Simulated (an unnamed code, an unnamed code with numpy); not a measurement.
# SnO2 (Cassiterite): band edges, effective masses and transport, part 2 of 2

Aim: where do the bands of SnO2 (Cassiterite) have their extrema, how heavy are electrons and holes, and what Seebeck coefficient follows?

unnamed code; DFT PBEsol, scalar-relativistic, plane waves, PAW; PAW set soft_1.

So far, gap on the ground-state mesh (eV): step 2 (a first look on a coarse mesh) 1.18; step 3 (relaxing cell and atoms, k-mesh 6×6×8, smearing width 0.02 eV) 0.925. The relaxed cell has a = 4.769, c = 3.211 Å (conventional setting).

### Step 5. Bands over the whole zone

Transport needs the bands over the whole zone. They are solved at fixed density on 10×10×16 points, with empty bands.

Contents of input.yaml:

```yaml
crystal:
  lattice:
    - [4.7687023454, 0.0, 0.0]
    - [0.0, 4.7687023454, 0.0]
    - [0.0, 0.0, 3.2112763929]
  atoms:
    - { symbol: Sn, position: [0.0, 0.0, 0.0] }
    - { symbol: Sn, position: [0.5, 0.5, 0.5] }
    - { symbol: O, position: [0.3062982697, 0.3062982697, 0.0] }
    - { symbol: O, position: [0.1937017303, 0.8062982697, 0.5] }
    - { symbol: O, position: [0.6937017303, 0.6937017303, 0.0] }
    - { symbol: O, position: [0.8062982697, 0.1937017303, 0.5] }
kpoints:
  mp_grid: { grid: [6, 6, 8] }
  band_path:
    path:
      - [[0.0, 0.0, 0.0], [0.0, 0.5, 0.0], [0.5, 0.5, 0.0], [0.0, 0.0, 0.0], [0.0, 0.0, 0.5], [0.0, 0.5, 0.5], [0.5, 0.5, 0.5], [0.0, 0.0, 0.5]]
      - [[0.0, 0.5, 0.0], [0.0, 0.5, 0.5]]
      - [[0.5, 0.5, 0.0], [0.5, 0.5, 0.5]]
    npoints: 8
hamiltonian:
  xc: pbesol
  pseudopotentials: { kind: paw, paw: { folder: soft_1 }, xc_functional: pbe }
scf:
  occupations: { method: gaussian, width: 0.01 }
  n_extra_bands: 12
output:
  eigenvalues: true
  boltztrap: { nscf_kmesh: [10, 10, 16] }
basis:
  ecutwfc: 600.0
checkpoint:
  read: start.run
  write: ck
  compress: false
  write_wavefunctions: false
  write_every: 100000
```

On the command line:

```console
> dft run input.yaml --threads 4 --pin off --max-ram 16384MiB --backend cpu --events-out ev --progress --plain --runs-dir out
```

Numbers of over 12 decimals in the logs are rounded to 6 here.

What it wrote:

```text
Warning: checkpoint.read: basis.xc_grid differs: saved 2, current 1 (points along each axis for each point of the dense box; where the key is left out runs that use forces, runs that use the stress, dielectric runs by a finite field, finite-displacement phonons, runs of phonons.displacement_patterns under a GGA or a meta-GGA, phonons by method: dfpt, dielectric runs by the response, runs on support functions, runs on [...]
[...]
Crystal: 6 atoms, lattice volume = 73.026 Å³
Basis set: ecut = 600 eV, 2441 PW (Γ)
Bands: 38, of which v1, the nominal top of the filled ones, is band 26 counted from 1 (25 counted from 0)
Symmetry: 16 space group operations
[...]
k-points: 50 of 288
[...]
SCF iter   1: F=—  HF=-14143.252109 eV  |F-HF|=—  |Δ(HF+E_count)|=         —  Δρ=4.16e-7  dr2=8.84e-11  ethr=2.88e-8  ⟨swp⟩=4.1  Hψ=15632  notcnv=0
eigensolver tolerance schedule: the retry pair's looser diagonalisation over-reported the residual by 169594.18 of it (diagonalisation noise at an unbounded share of the residual, at the tolerance the schedule requests for it); recorded, not acted on — ethr = c·dr2/N_el stays at c = 1.0e-1
[...]
SCF iter   2: F=-14143.252109 eV  HF=-14143.252109 eV  |F-HF|=1.55e-10  |Δ(HF+E_count)|=   2.89e-7  Δρ=5.64e-7  dr2=1.95e-10  ethr=1.00e-12  ⟨swp⟩=5.9  Hψ=6900  notcnv=0
SCF 1 converged in 2 iterations: F = -14143.252109 eV  dr2 = 1.95e-10
[...]
NSCF: frozen V_eff on 75 k-points
[...]
SCF converged after 2 iterations
Free energy (F): -14143.252109 eV
[...]
Internal energy: -14143.252109 eV  (E = F + TS)
E sigma→0 (E₀):  -14143.252109 eV
Fermi energy:    9.590253 eV
[...]
--- Band table (eV; the first three rows and the last of 50) ---
  k-point 0: bands = [... 22 lower, 7.8683, 8.3568, 8.3568, 9.1278, 10.0527, 14.9952, 15.1884, 15.1884, ... 8 higher]
  k-point 1: bands = [... 22 lower, 7.2996, 8.3866, 8.3866, 8.9992, 11.0471, 15.3033, 15.8348, 15.8348, ... 8 higher]
  k-point 2: bands = [... 22 lower, 6.5765, 8.2860, 8.2860, 8.6347, 12.6537, 15.7506, 17.2532, 17.2532, ... 8 higher]
  k-point 49: bands = [... 22 lower, 8.1730, 8.1730, 8.3108, 8.3108, 13.6953, 13.6953, 17.7565, 17.7565, ... 8 higher]
```

Run time: 11 s. Hardware: 4 threads of Arm Neoverse V1, shared host; peak memory 0.64 GiB; 43 s of CPU time.

The electronic bands at the labelled points (eV, zero at the Fermi level of the run; v1 is the highest filled band, c1 the lowest empty one):

| point | v4 | v3 | v2 | v1 | c1 | c2 |
| --- | --- | --- | --- | --- | --- | --- |
| Γ | -1.72 | -1.23 | -1.23 | -0.46 | 0.46 | 5.41 |
| halfway | -1.71 | -1.68 | -1.20 | -0.75 | 1.80 | 4.93 |
| X | -1.68 | -1.68 | -1.09 | -1.09 | 3.68 | 3.68 |
| halfway | -1.74 | -1.74 | -1.23 | -1.23 | 3.88 | 3.88 |
| M | -1.80 | -1.80 | -1.35 | -1.35 | 4.08 | 4.08 |
| halfway | -1.76 | -1.67 | -1.28 | -0.94 | 2.58 | 4.67 |
| Γ | -1.72 | -1.23 | -1.23 | -0.46 | 0.46 | 5.41 |
| halfway | -3.01 | -1.30 | -1.30 | -0.96 | 3.06 | 6.16 |
| Z | -2.10 | -2.10 | -1.71 | -1.71 | 5.42 | 5.42 |
| halfway | -1.87 | -1.87 | -1.58 | -1.58 | 5.53 | 5.53 |
| R | -1.54 | -1.54 | -1.19 | -1.19 | 5.69 | 5.69 |
| halfway | -1.49 | -1.49 | -1.42 | -1.42 | 4.72 | 4.72 |
| A | -1.42 | -1.42 | -1.28 | -1.28 | 4.11 | 4.11 |
| halfway | -1.71 | -1.70 | -1.50 | -1.49 | 4.89 | 5.43 |
| Z | -2.10 | -2.10 | -1.71 | -1.71 | 5.42 | 5.42 |
| jump to X | -1.68 | -1.68 | -1.09 | -1.09 | 3.68 | 3.68 |
| halfway | -1.77 | -1.77 | -1.28 | -1.28 | 4.80 | 4.80 |
| R | -1.54 | -1.54 | -1.19 | -1.19 | 5.69 | 5.69 |
| jump to M | -1.80 | -1.80 | -1.35 | -1.35 | 4.08 | 4.08 |
| halfway | -1.33 | -1.33 | -1.32 | -1.32 | 4.37 | 4.37 |
| A | -1.42 | -1.42 | -1.28 | -1.28 | 4.11 | 4.11 |

On this path the gap is direct, 0.92 eV, with the valence top at Γ and the conduction bottom at Γ.

### Step 6. Curvature at the band edges

The curvature is taken from levels at small steps around each extremum, in 13 directions and at two step lengths.

input.yaml, the sections that differ from step 5:

```yaml
kpoints:
  mp_grid: { grid: [6, 6, 8] }
output:
  eigenvalues: true
  eigenstates:
    kpoints:
      - [0.0, 0.0, 0.0]
      - [0.0060717, 0.0, 0.0]
      - [0.0, 0.0060717, 0.0]
      - [0.0, 0.0, 0.004088724]
      - [0.004293341, 0.004293341, 0.0]
      - [0.004293341, -0.004293341, 0.0]
      - [0.004293341, 0.0, 0.002891165]
      - [0.004293341, 0.0, -0.002891165]
      [... 98 more points cut here ...]
# crystal, hamiltonian, scf, basis, checkpoint: as in step 5
```

What it wrote:

```text
[...]
Crystal: 6 atoms, lattice volume = 73.026 Å³
Basis set: ecut = 600 eV, 2441 PW (Γ)
Bands: 38, of which v1, the nominal top of the filled ones, is band 26 counted from 1 (25 counted from 0)
Symmetry: 16 space group operations
[...]
k-points: 50 of 288
[...]
SCF iter   2: F=-14143.252109 eV  HF=-14143.252109 eV  |F-HF|=1.55e-10  |Δ(HF+E_count)|=   2.89e-7  Δρ=5.64e-7  dr2=1.95e-10  ethr=1.00e-12  ⟨swp⟩=5.9  Hψ=6900  notcnv=0
SCF 1 converged in 2 iterations: F = -14143.252109 eV  dr2 = 1.95e-10
[...]
SCF converged after 2 iterations
Free energy (F): -14143.252109 eV
[...]
Internal energy: -14143.252109 eV  (E = F + TS)
E sigma→0 (E₀):  -14143.252109 eV
Fermi energy:    9.590253 eV
[...]
--- Band table (eV; the first three rows and the last of 50) ---
  k-point 0: bands = [... 22 lower, 7.8683, 8.3568, 8.3568, 9.1278, 10.0527, 14.9952, 15.1884, 15.1884, ... 8 higher]
  k-point 1: bands = [... 22 lower, 7.2996, 8.3866, 8.3866, 8.9992, 11.0471, 15.3033, 15.8348, 15.8348, ... 8 higher]
  k-point 2: bands = [... 22 lower, 6.5765, 8.2860, 8.2860, 8.6347, 12.6537, 15.7506, 17.2532, 17.2532, ... 8 higher]
  k-point 49: bands = [... 22 lower, 8.1730, 8.1730, 8.3108, 8.3108, 13.6953, 13.6953, 17.7565, 17.7565, ... 8 higher]
```

The job ended after 7.2 s (4 threads; peak memory 0.5 GiB; 28 s of CPU time).

Numbers from this step:

| Quantity | Value |
| --- | --- |
| gap | 0.9249 eV |
| least direct gap at the extrema | 0.9249 eV |

Principal masses from central differences at 0.008 and 0.03 1/Å; none where several bands meet, where no mass tensor could be fitted or where the gap at the point is too small for a parabola. Band extrema:

| band | point | k1 | k2 | k3 | valleys in the zone | degeneracy | E - E_VBM (eV) | direct gap there (eV) | m1 (m_e) | m2 (m_e) | m3 (m_e) | DOS mass of one valley (m_e) | conductivity mass (m_e) | non-parabolicity (1/eV) |
| --- | --- | --- | --- | --- | --- | --- | --- | --- | --- | --- | --- | --- | --- | --- |
| conduction | Γ | 0 | 0 | 0 | 1 | 1 | 0.9249 | 0.9249 | 0.168 | 0.186 | 0.186 | 0.18 | 0.18 | - |
| valence | Γ | 0 | 0 | 0 | 1 | 1 | 0 | 0.9249 | 1.26 | 1.26 | 1.75 | 1.41 | 1.39 | - |

Cartesian directions of the cell. Directional masses, by row:

| band | point | branch from the edge | offset from the edge (eV) | m along 100 (m_e) | m along 010 (m_e) | m along 001 (m_e) | m along 110 (m_e) | m along 101 (m_e) | m along 011 (m_e) | m along 111 (m_e) |
| --- | --- | --- | --- | --- | --- | --- | --- | --- | --- | --- |
| conduction | Γ | 1 | 0 | 0.186 | 0.186 | 0.168 | 0.186 | 0.177 | 0.177 | 0.18 |
| valence | Γ | 1 | 0 | 1.26 | 1.26 | 1.75 | 1.26 | 1.47 | 1.47 | 1.39 |

The band alignment (eV, zero at the valence-band maximum):

|  | energy (eV) |
| --- | --- |
| conduction Γ | 0.93 |
| valence Γ | 0.00 |

The refined gap is 0.925 eV, within a few meV of the value on the ground-state mesh.

### Step 7. Boltzmann transport at constant relaxation time

Boltzmann transport with one relaxation time: doping only moves the chemical potential, and τ drops out of the Seebeck and Hall coefficients.

This step: DFT PBEsol, scalar-relativistic, plane waves, PAW; PAW set soft_1 (unnamed code with numpy post-processing).

Numbers from this step:

```yaml
hole_density_of_states_mass_at_300_k: 1.48 m_e, all valleys
electron_density_of_states_mass_at_300_k: 0.178 m_e, all valleys; rough where light
gap_used: 0.9249 eV
```

Rigid bands, constant relaxation time; rows that the mesh does not resolve are left out; y agrees with x. Transport, by row, the first 40 of 43 rows:

| T (K) | doping (cm^-3, + holes) | mu - E_VBM (eV) | S x (uV/K) | S z (uV/K) | sigma/tau x (1/(Ω m s)) | sigma/tau z (1/(Ω m s)) | kappa_e/tau x (W/(m K s)) | kappa_e/tau z (W/(m K s)) | S² sigma/tau x (W/(m K² s)) | S² sigma/tau z (W/(m K² s)) | R_H, B along z (cm³/C) | Lorenz number (1e-8 V²/K²) | conductivity mass (m_e) | minority/majority carriers | mean S with tau ~ 1/DOS (uV/K) |
| --- | --- | --- | --- | --- | --- | --- | --- | --- | --- | --- | --- | --- | --- | --- | --- |
| 300 | -1.00e21 | 2.201 | -7 | -8.5 | 6.89e19 | 8.18e19 | 5.01e14 | 5.85e14 | 3.35e9 | 5.85e9 | -0.00622 | 2.41 | 0.385 | 4.80e-39 | -2.3 |
| 300 | -3.00e20 | 1.612 | -15.7 | -19.2 | 2.64e19 | 3.24e19 | 1.98e14 | 2.35e14 | 6.53e9 | 1.19e10 | -0.021 | 2.46 | 0.297 | 1.30e-28 | -7.2 |
| 300 | -1.00e20 | 1.298 | -28.3 | -28.1 | 1.08e19 | 1.30e19 | 7.93e13 | 9.08e13 | 8.69e9 | 1.03e10 | -0.0628 | 2.4 | 0.244 | 7.20e-23 | -11.1 |
| 300 | -3.00e18 | 0.9505 | -186.2 | -188.4 | 4.33e17 | 4.79e17 | 2.54e12 | 2.81e12 | 1.50e10 | 1.70e10 | -2.08 | 1.96 | 0.189 | 1.60e-15 | -133.4 |
| 300 | -1.00e18 | 0.9132 | -272.7 | -275.6 | 1.46e17 | 1.61e17 | 8.25e11 | 9.10e11 | 1.09e10 | 1.22e10 | -6.25 | 1.88 | 0.186 | 2.10e-14 | -209.8 |
| 300 | -1.00e17 | 0.8495 | -467.2 | -470.2 | 1.47e16 | 1.61e16 | 8.13e10 | 8.98e10 | 3.22e9 | 3.56e9 | -62.5 | 1.85 | 0.185 | 2.40e-12 | -400.8 |
| 300 | 1.00e17 | 0.1581 | 740.6 | 742.3 | 2.00e15 | 1.43e15 | 1.10e10 | 7.99e9 | 1.10e9 | 7.87e8 | 63 | 1.84 | 1.56 | 2.50e-12 | 686.1 |
| 300 | 1.00e18 | 0.0985 | 542.3 | 544.1 | 2.00e16 | 1.43e16 | 1.10e11 | 7.99e10 | 5.87e9 | 4.23e9 | 6.3 | 1.85 | 1.56 | 2.50e-14 | 488 |
| 300 | 3.00e18 | 0.0697 | 448.1 | 449.8 | 5.98e16 | 4.28e16 | 3.31e11 | 2.40e11 | 1.20e10 | 8.66e9 | 2.1 | 1.85 | 1.56 | 2.70e-15 | 393.9 |
| 300 | 1.00e19 | 0.0372 | 345.7 | 347.5 | 1.99e17 | 1.42e17 | 1.11e12 | 8.04e11 | 2.38e10 | 1.72e10 | 0.63 | 1.86 | 1.57 | 2.30e-16 | 292.2 |
| 300 | 3.00e19 | 0.0051 | 255 | 256.7 | 5.90e17 | 4.24e17 | 3.35e12 | 2.44e12 | 3.84e10 | 2.79e10 | 0.21 | 1.9 | 1.58 | 2.20e-17 | 203 |
| 300 | 1.00e20 | -0.0383 | 163.8 | 165.3 | 1.91e18 | 1.37e18 | 1.14e13 | 8.34e12 | 5.11e10 | 3.76e10 | 0.063 | 2 | 1.63 | 1.20e-18 | 115.7 |
| 300 | 3.00e20 | -0.0972 | 97.4 | 99.4 | 5.33e18 | 3.87e18 | 3.44e13 | 2.57e13 | 5.05e10 | 3.83e10 | 0.021 | 2.17 | 1.75 | 4.20e-20 | 55.8 |
| 300 | 1.00e21 | -0.206 | 49.8 | 57.1 | 1.51e19 | 1.15e19 | 1.04e14 | 8.33e13 | 3.75e10 | 3.76e10 | 0.00629 | 2.32 | 2.03 | 1.90e-22 | 19.2 |
| 600 | -3.00e20 | 1.607 | -32 | -32.2 | 2.66e19 | 3.22e19 | 3.84e14 | 4.62e14 | 2.71e10 | 3.34e10 | -0.0209 | 2.4 | 0.297 | 1.50e-14 | -11.2 |
| 600 | -1.00e20 | 1.29 | -56.6 | -58.5 | 1.08e19 | 1.27e19 | 1.49e14 | 1.76e14 | 3.45e10 | 4.36e10 | -0.0627 | 2.31 | 0.247 | 2.10e-11 | -26.2 |
| 600 | -3.00e19 | 1.091 | -108.4 | -111 | 3.71e18 | 4.25e18 | 4.70e13 | 5.44e13 | 4.36e10 | 5.24e10 | -0.209 | 2.12 | 0.218 | 3.30e-9 | -65.7 |
| 600 | -3.00e18 | 0.9012 | -272.6 | -275.3 | 4.06e17 | 4.55e17 | 4.56e12 | 5.21e12 | 3.02e10 | 3.45e10 | -2.09 | 1.88 | 0.2 | 1.30e-6 | -219.6 |
| 600 | -1.00e18 | 0.8384 | -364 | -366.9 | 1.36e17 | 1.53e17 | 1.51e12 | 1.72e12 | 1.81e10 | 2.06e10 | -6.28 | 1.86 | 0.199 | 1.30e-5 | -307.9 |
| 600 | -1.00e17 | 0.7167 | -560.5 | -563.5 | 1.37e16 | 1.53e16 | 1.56e11 | 1.76e11 | 4.31e9 | 4.87e9 | -62.7 | 1.9 | 0.198 | 0.0014 | -503.2 |
| 600 | 1.00e17 | 0.3756 | 817.5 | 814.2 | 1.78e15 | 1.32e15 | 6.24e10 | 6.45e10 | 1.19e9 | 8.74e8 | 57.5 | 6.47 | 1.74 | 0.0014 | 325.4 |
| 600 | 1.00e18 | 0.2565 | 639.8 | 647.2 | 1.76e16 | 1.30e16 | 1.94e11 | 1.62e11 | 7.20e9 | 5.43e9 | 6.4 | 1.9 | 1.76 | 1.40e-5 | 572.6 |
| 600 | 3.00e18 | 0.1995 | 545.5 | 553 | 5.27e16 | 3.88e16 | 5.70e11 | 4.73e11 | 1.57e10 | 1.19e10 | 2.13 | 1.86 | 1.76 | 1.50e-6 | 483.3 |
| 600 | 1.00e19 | 0.1364 | 442.3 | 449.9 | 1.75e17 | 1.29e17 | 1.90e12 | 1.57e12 | 3.43e10 | 2.62e10 | 0.64 | 1.86 | 1.76 | 1.30e-7 | 380.8 |
| 600 | 3.00e19 | 0.0773 | 349.1 | 356.8 | 5.23e17 | 3.86e17 | 5.69e12 | 4.73e12 | 6.37e10 | 4.92e10 | 0.213 | 1.87 | 1.77 | 1.40e-8 | 288 |
| 600 | 1.00e20 | 0.0074 | 250.3 | 258.6 | 1.71e18 | 1.27e18 | 1.89e13 | 1.59e13 | 1.07e11 | 8.48e10 | 0.0641 | 1.91 | 1.8 | 1.10e-9 | 190.4 |
| 600 | 3.00e20 | -0.0697 | 168 | 178.3 | 4.87e18 | 3.67e18 | 5.62e13 | 4.82e13 | 1.37e11 | 1.17e11 | 0.0214 | 2 | 1.89 | 8.30e-11 | 110.7 |
| 600 | 1.00e21 | -0.189 | 95.6 | 112.2 | 1.41e19 | 1.13e19 | 1.76e14 | 1.60e14 | 1.28e11 | 1.42e11 | 0.00642 | 2.16 | 2.14 | 2.50e-12 | 43.7 |
| 900 | -3.00e20 | 1.599 | -47.8 | -47.8 | 2.64e19 | 3.19e19 | 5.60e14 | 6.71e14 | 6.04e10 | 7.30e10 | -0.0209 | 2.35 | 0.299 | 1.10e-9 | -17.4 |
| 900 | -1.00e20 | 1.277 | -83.5 | -85.9 | 1.05e19 | 1.25e19 | 2.10e14 | 2.48e14 | 7.36e10 | 9.22e10 | -0.0629 | 2.21 | 0.252 | 2.10e-7 | -41.9 |
| 900 | -3.00e19 | 1.066 | -149.7 | -152.9 | 3.57e18 | 4.12e18 | 6.45e13 | 7.55e13 | 7.99e10 | 9.63e10 | -0.21 | 2.02 | 0.225 | 1.10e-5 | -98.6 |
| 900 | -1.00e19 | 0.9403 | -229.3 | -232.6 | 1.25e18 | 1.43e18 | 2.14e13 | 2.49e13 | 6.57e10 | 7.72e10 | -0.631 | 1.92 | 0.215 | 1.60e-4 | -175.2 |
| 900 | -3.00e18 | 0.8316 | -326.5 | -330 | 3.83e17 | 4.36e17 | 6.58e12 | 7.57e12 | 4.08e10 | 4.74e10 | -2.1 | 1.92 | 0.212 | 0.0022 | -270.2 |
| 900 | -1.00e18 | 0.7433 | -414.8 | -419.2 | 1.31e17 | 1.49e17 | 2.76e12 | 2.99e12 | 2.25e10 | 2.61e10 | -6.16 | 2.3 | 0.21 | 0.02 | -360.4 |
| 900 | -1.00e17 | 0.6167 | -472.8 | -500.4 | 2.78e16 | 3.10e16 | 3.32e12 | 2.86e12 | 6.22e9 | 7.77e9 | -27.3 | 12.2 | - | 0.51 | -495.2 |
| 900 | 1.00e17 | 0.5645 | -339.3 | -413.9 | 1.66e16 | 1.77e16 | 5.09e12 | 4.41e12 | 1.91e9 | 3.03e9 | -38.6 | 31.9 | - | 0.51 | -545.4 |
| 900 | 1.00e18 | 0.4397 | 485.9 | 421.3 | 1.83e16 | 1.52e16 | 4.66e12 | 5.06e12 | 4.32e9 | 2.71e9 | -1.82 | 30.8 | 1.66 | 0.021 | -480.5 |
| 900 | 3.00e18 | 0.3558 | 578.2 | 582.4 | 4.69e16 | 3.69e16 | 2.46e12 | 2.69e12 | 1.57e10 | 1.25e10 | 1.77 | 6.47 | 1.94 | 0.0024 | 47.6 |
| 900 | 1.00e19 | 0.262 | 500.6 | 516.8 | 1.53e17 | 1.20e17 | 3.00e12 | 2.95e12 | 3.84e10 | 3.19e10 | 0.648 | 2.34 | 1.99 | 2.10e-4 | 370.4 |
| 900 | 3.00e19 | 0.1753 | 409.1 | 426.5 | 4.56e17 | 3.57e17 | 7.60e12 | 7.23e12 | 7.64e10 | 6.49e10 | 0.22 | 1.96 | 2 | 2.30e-5 | 334.1 |

Mean of the diagonal. The Seebeck coefficient by p-type doping:

| p-type doping (cm^-3) | 300 K (μV/K) | 600 K (μV/K) | 900 K (μV/K) |
| --- | --- | --- | --- |
| 1.0e17 | 741 | 816 | -364 |
| 1.0e18 | 543 | 642 | 464 |
| 3.0e18 | 449 | 548 | 580 |
| 1.0e19 | 346 | 445 | 506 |
| 3.0e19 | 256 | 352 | 415 |
| 1.0e20 | 164 | 253 | 314 |
| 3.0e20 | 98.1 | 171 | 228 |
| 1.0e21 | 52.3 | 101 | 147 |

The density of states has structure finer than the step of the table below, so its rows give means over 0.2 eV, whole bins alone (the curve runs from -1.5 to 2.42 eV). Peaks (eV: height): -1.24: 10.6, -1.08: 9.19, -0.76: 13.1.

Table of density of states by energy, zero at the valence-band maximum; means over each step:

| energy (eV) | density of states (states/eV/cell) |
| --- | --- |
| -1.4 | 6.05 |
| -1.2 | 8.32 |
| -1.0 | 7.78 |
| -0.8 | 11.0 |
| -0.6 | 3.34 |
| -0.4 | 1.53 |
| -0.2 | 0.608 |
| 0.0 | 0.0998 |
| 0.2 | 0 |
| 0.4 | 0 |
| 0.6 | 0 |
| 0.8 | 0 |
| 1.0 | 0.0102 |
| 1.2 | 0.0269 |
| 1.4 | 0.0406 |
| 1.6 | 0.0601 |
| 1.8 | 0.0754 |
| 2.0 | 0.0971 |
| 2.2 | 0.114 |

The hot, lightly doped rows show conduction by both carriers. Its onset is set by the gap, which a semilocal level does not get right.

Settings: bands on 10×10×16 points, 1240 star functions (5 a point), sums on 60×60×90; no shift of the gap.

The thermal density-of-states mass of electrons, 0.18 mₑ, agrees with 0.18 mₑ from the curvature and the valley count.

### Step 8. What came out

```
gap                                                      : 0.925 eV, direct
valence-band maximum                                     : Γ
conduction-band minimum                                  : Γ
electron masses (mₑ)                                     : 0.168, 0.186, 0.186
hole masses (mₑ)                                         : 1.26, 1.26, 1.75
Seebeck coefficient at 300 K, p-type 1e19 cm⁻³ (x, y, z) : 346, 346, 348 µV/K
```

What this shows: SnO2 (Cassiterite) has a direct gap of 0.92 eV at this level, from Γ to Γ, with conductivity masses of 0.18 mₑ (from the curvature) for electrons and 1.4 mₑ for holes. The conduction valley is nearly isotropic. At 1e20 cm⁻³ and 300 K the power factor over τ is larger for holes, by a factor of 5.1; equal relaxation times are assumed, which favours heavy bands. At low doping and high temperature, carriers excited across this gap cut the Seebeck coefficient and raise the Lorenz number. Between 1e17 and 1e18 cm⁻³ the Seebeck coefficient of holes falls by 198 µV/K, the (k/e) ln 10 = 198 µV/K a decade of a non-degenerate gas. Semilocal functionals usually give gaps that are too small, and light masses that are too light along with them. Spin–orbit coupling is left out, which can shift and split bands of the heavier elements. The PAW files were made for PBE, whichever functional acts on the valence electrons.

Comparison with the measured values:

| quantity | measured | PBEsol |
| --- | --- | --- |
| band gap (least gap) (eV) | 3.6 | 0.92 (-2.68 eV) |

Measured values from pmc:9565917 (2022).

Verdict: The band gap is off by -2.68 eV. Local and semilocal functionals usually give gaps below the measured ones. Spin-orbit coupling, left out here, can change the gap with such heavy elements. Zero-point and thermal motion shift the measured gap.

[Launcher and loader lines and one remark on files are left out of these logs.]

[Logs are printed without paths, hosts, clocks, repeated set-up lines and the standing remarks that a program may print on its own settings, such as how far it seeks lower states.]

[Hosts, paths, dates, database ids (printed as entryN), source tags and the programs' standing remarks are cut or masked in the printed files.]
